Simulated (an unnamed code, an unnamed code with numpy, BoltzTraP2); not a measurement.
# Carriers in SnS, part 4 of 4

How do electrons and holes move in SnS? Find the band edges, their curvature and the transport coefficients against doping.

unnamed code; DFT PBEsol, scalar-relativistic, plane waves, PAW.

So far. Step 7 (Curvature at the band edges): The refined gap is 0.666 eV, 242 meV under the value on the ground-state mesh, which misses an extremum. Step 8 (Transport from the interpolated bands): The thermal density-of-states mass of electrons, 0.27 mₑ, differs from 0.37 mₑ from the curvature and the valley count: the parabola holds only over less than kT, as along a flat, narrow band, or the sum near the edge is coarse.

### 9. BoltzTraP2 (continued)

Resolved: 1.6 or more steps of the interpolation mesh to the thermal or Fermi wavevector, and some 400 points in the thermal shell; interpolated between the rows of .condtens and .halltens to the stated doping. Transport, by row:

```csv
T (K),"doping (cm^-3, + holes)",mu - E_VBM (eV),S x (uV/K),S y (uV/K),S z (uV/K),sigma/tau x (1/(Ω m s)),sigma/tau y (1/(Ω m s)),sigma/tau z (1/(Ω m s)),kappa_e/tau x (W/(m K s)),kappa_e/tau y (W/(m K s)),kappa_e/tau z (W/(m K s)),"R_H xyz, B along z (cm³/C)",resolved by the mesh
300,-1.00e21,1.085,-54.8,-43.2,-36.5,1.23e20,6.48e19,6.11e19,1.03e15,4.57e14,4.57e14,-0.0051,no
300,-3.00e20,0.9518,-90.6,-45.7,-64.4,5.09e19,3.24e19,2.34e19,2.33e14,2.23e14,1.84e14,-0.0121,no
300,-1.00e20,0.8554,-178.5,-61.4,-72.6,6.49e18,1.47e19,1.01e19,8.32e13,1.26e14,7.75e13,-0.0557,no
300,-3.00e19,0.7644,-144.6,-101.6,-95.3,1.53e18,6.90e18,3.86e18,1.64e13,3.73e13,2.63e13,-0.196,no
300,-1.00e19,0.7102,-196.9,-162.7,-176.1,5.07e17,2.53e18,1.46e18,4.32e12,1.58e13,7.03e12,-0.594,no
300,-1.00e18,0.6373,-374.3,-333.4,-389.4,5.14e16,3.00e17,1.32e17,3.95e11,1.65e12,5.25e11,-5.3,no
300,1.00e18,0.0576,543.7,544.2,510.6,1.14e16,1.18e17,4.34e16,8.39e10,4.72e11,2.86e11,6.41,no
300,1.00e19,-0.004,351,342.7,320.7,1.14e17,1.21e18,4.19e17,8.23e11,4.97e12,2.73e12,0.616,no
300,3.00e19,-0.0365,265.5,244,238.8,3.38e17,3.70e18,1.19e18,2.41e12,1.62e13,7.63e12,0.195,no
300,1.00e20,-0.0802,181.3,141.2,159,1.12e18,1.16e19,3.64e18,8.12e12,6.32e13,2.36e13,0.058,no
300,3.00e20,-0.1437,122.3,91.8,98.9,3.79e18,2.91e19,1.06e19,2.69e13,1.89e14,7.33e13,0.0195,no
300,1.00e21,-0.2937,44.6,33.6,37.7,1.88e19,7.48e19,4.01e19,1.34e14,5.64e14,2.83e14,0.00462,no
600,-1.00e21,1.07,-90.9,-68.3,-75.3,1.29e20,6.25e19,5.92e19,1.73e15,8.73e14,7.76e14,-0.0049,no
600,-3.00e20,0.9247,-157.5,-92.6,-117,4.12e19,2.87e19,2.25e19,4.79e14,4.09e14,3.32e14,-0.0135,no
600,-1.00e20,0.8202,-252.7,-122.3,-148,1.02e19,1.36e19,9.17e18,1.51e14,1.95e14,1.46e14,-0.0412,no
600,-3.00e19,0.7249,-330.9,-183.2,-204.6,2.37e18,5.28e18,3.24e18,5.03e13,6.63e13,4.87e13,-0.149,no
600,-1.00e19,0.6548,-407.8,-262.1,-284.6,7.27e17,1.95e18,1.15e18,1.72e13,2.31e13,1.60e13,-0.462,no
600,-1.00e18,0.5289,-594.7,-449.7,-476.9,7.02e16,2.07e17,1.18e17,1.79e12,2.72e12,1.68e12,-4.63,no
600,1.00e18,0.2101,641.4,603.9,617.8,1.32e16,1.06e17,3.84e16,4.48e11,1.61e12,8.44e11,5.25,yes
600,1.00e19,0.0899,463.7,412.6,431.5,1.31e17,1.05e18,3.79e17,1.74e12,9.39e12,4.42e12,0.543,yes
600,3.00e19,0.0303,370.8,318.7,339.4,3.96e17,3.12e18,1.13e18,5.16e12,2.82e13,1.31e13,0.18,yes
600,1.00e20,-0.0417,271.6,218.1,242.4,1.36e18,1.01e19,3.72e18,1.74e13,9.57e13,4.30e13,0.053,yes
600,3.00e20,-0.1264,183.8,133.2,159.5,4.50e18,2.81e19,1.13e19,5.60e13,2.87e14,1.30e14,0.0168,no
600,1.00e21,-0.2808,92.9,60.6,75.6,1.82e19,7.35e19,3.81e19,2.47e14,9.61e14,4.74e14,0.00426,yes
900,-1.00e21,1.046,-121.8,-95.5,-105.7,1.23e20,5.94e19,5.54e19,2.15e15,1.17e15,1.03e15,-0.00483,no
900,-3.00e20,0.8848,-205.8,-137.1,-162,3.81e19,2.55e19,2.06e19,6.54e14,5.24e14,4.23e14,-0.0143,no
900,-1.00e20,0.7661,-297.6,-186.6,-216.5,1.14e19,1.10e19,8.00e18,2.14e14,2.26e14,1.78e14,-0.0406,no
900,-3.00e19,0.6546,-397.4,-263,-294.2,3.11e18,3.91e18,2.65e18,6.69e13,8.03e13,6.12e13,-0.134,yes
900,-1.00e19,0.5635,-487.1,-340.5,-374.8,1.01e18,1.41e18,9.26e17,2.53e13,3.87e13,2.59e13,-0.395,yes
900,-1.00e18,0.4196,-567,-262,-365,1.71e17,2.92e17,1.76e17,1.94e13,6.48e13,3.23e13,-1.77,no
900,1.00e18,0.3451,-330.1,164.6,22.9,8.65e16,2.42e17,1.20e17,3.26e13,7.62e13,4.44e13,-1.17,no
900,1.00e19,0.2033,428.3,438.6,452,1.60e17,9.38e17,3.82e17,1.95e13,3.11e13,1.92e13,0.409,yes
900,3.00e19,0.1165,412.9,362,386.9,4.51e17,2.73e18,1.11e18,1.42e13,4.27e13,2.18e13,0.16,yes
900,1.00e20,0.0153,319.9,262.3,289,1.52e18,8.87e18,3.67e18,3.00e13,1.24e14,5.90e13,0.0482,yes
900,3.00e20,-0.0921,229.1,173.8,200,4.80e18,2.50e19,1.10e19,9.05e13,3.70e14,1.75e14,0.0155,yes
900,1.00e21,-0.2547,138.5,93.6,111.6,1.73e19,6.71e19,3.45e19,3.48e14,1.21e15,5.99e14,0.0041,yes
```

Where its mesh resolves the carriers it lies within 1 µV/K of the own sums, in the mean over directions.

### 10. Transport again, with the gap or the interpolation changed

A gap that is too small overstates the minority carriers when hot, so the conduction bands are shifted up rigidly.

This step: DFT PBEsol, scalar-relativistic, plane waves, PAW (unnamed code with numpy post-processing).

Numbers from this step:

```yaml
gap_used: 1.16 eV
```

Mean of the diagonal. Table of Seebeck coefficient by n-type doping:

```csv
n-type doping (cm^-3),300 K (μV/K),600 K (μV/K),900 K (μV/K)
1.0e17,-556,-705,-697
1.0e18,-360,-508,-600
3.0e18,-270,-415,-507
1.0e19,-,-318,-406
3.0e19,-,-238,-318
1.0e20,-92.2,-171,-233
3.0e20,-67.7,-124,-168
1.0e21,-40.4,-76.6,-107
```

Mean of the diagonal. Table of Seebeck coefficient by p-type doping:

```csv
p-type doping (cm^-3),300 K (μV/K),600 K (μV/K),900 K (μV/K)
1.0e17,729,833,312
1.0e18,531,635,673
3.0e18,437,540,589
1.0e19,337,437,487
3.0e19,250,344,393
1.0e20,166,245,291
3.0e20,100,159,201
1.0e21,37.3,76,114
```

Settings: bands on 6×12×12 points, 1264 star functions (5 a point), sums on 28×81×72; conduction bands shifted by 0.49 eV, to a gap of 1.16 eV (a typed value near the measured gaps).

For p-type 1e18 cm⁻³ at 900 K the Seebeck coefficient goes from -50 to 673 µV/K.

### 11. Results

| Property | Result |
| --- | --- |
| gap | 0.666 eV, indirect |
| valence-band maximum | Γ–Z at 0.89 |
| conduction-band minimum | Γ–Y at 0.65 |
| electron masses (mₑ) | 0.107, 0.185, 0.646 |
| electron valleys | 2 |
| hole masses (mₑ) | 0.171, 0.235, 2.55 |
| hole valleys | 2 |
| Seebeck coefficient at 300 K, p-type 1e19 cm⁻³ (x, y, z) | 352, 334, 325 µV/K |

What this shows: SnS has an indirect gap of 0.67 eV at this level, from Γ–Z at 0.89 to Γ–Y at 0.65, with conductivity masses of 0.18 mₑ (from the curvature) for electrons and 0.29 mₑ for holes. The conduction valley is strongly anisotropic: its heaviest mass is 6.0 times its lightest. A second conduction valley lies only 0.183 eV higher and fills at high doping or temperature. At 1e20 cm⁻³ and 300 K the power factor over τ is larger for holes, by a factor of 1.3; equal relaxation times are assumed, which favours heavy bands. At low doping and high temperature, carriers excited across this gap cut the Seebeck coefficient and raise the Lorenz number. BoltzTraP2 and the finer own interpolation differ by 1 µV/K in the median over 12 shared points, 1 at most. Between 1e17 and 1e18 cm⁻³ the Seebeck coefficient of holes falls by 198 µV/K, the (k/e) ln 10 = 198 µV/K a decade of a non-degenerate gas. Semilocal functionals usually give gaps that are too small, and light masses that are too light along with them. Spin–orbit coupling is left out, which can shift and split bands of the heavier elements. The cell is held at the given size, where this functional leaves a pressure of -1.1 GPa; gaps, masses and elastic constants belong to that cell. Principal masses come from a fit over all directions and scatter against single directions by up to about 15 % where the bands are not parabolic.

Comparison with the measured values:

| quantity | measured | PBEsol |
| --- | --- | --- |
| band gap (least gap) (eV) | 1.09 | 0.67 (-0.42 eV) |

Measured values from arxiv:2409.17412 (2024).

How well it matches: The band gap is off by -0.42 eV. An optical gap can lie under the band gap by the exciton's binding. Spin-orbit coupling, left out here, can change the gap with such heavy elements. Zero-point and thermal motion shift the measured gap.

Measured cost of this study's runs, whether or not they are used above (PBEsol, SnS, 8 atoms), all on 4 threads of Arm Neoverse N1, shared host:

| program | run | k-mesh | cutoff | dense mesh | wall time |
| --- | --- | --- | --- | --- | --- |
| unnamed code | relaxation of atoms | 4×8×6 | 420 eV | – | 1.7 min |
| unnamed code | SCF, dense-mesh levels and bands, from a saved state | 4×8×6 | 420 eV | 6×12×12 | 69 s |
| BoltzTraP2 | BoltzTraP2 interpolation and integration | – | – | 6×12×12 | 6.3 s |

[Launcher and loader lines and one remark on files are left out of these logs.]

[Logs are printed without paths, hosts, clocks, repeated set-up lines and the standing remarks that a program may print on its own settings, such as how far it seeks lower states.]

[Hosts, paths, dates, database ids (printed as entryN), source tags and the programs' standing remarks are cut or masked in the printed files.]
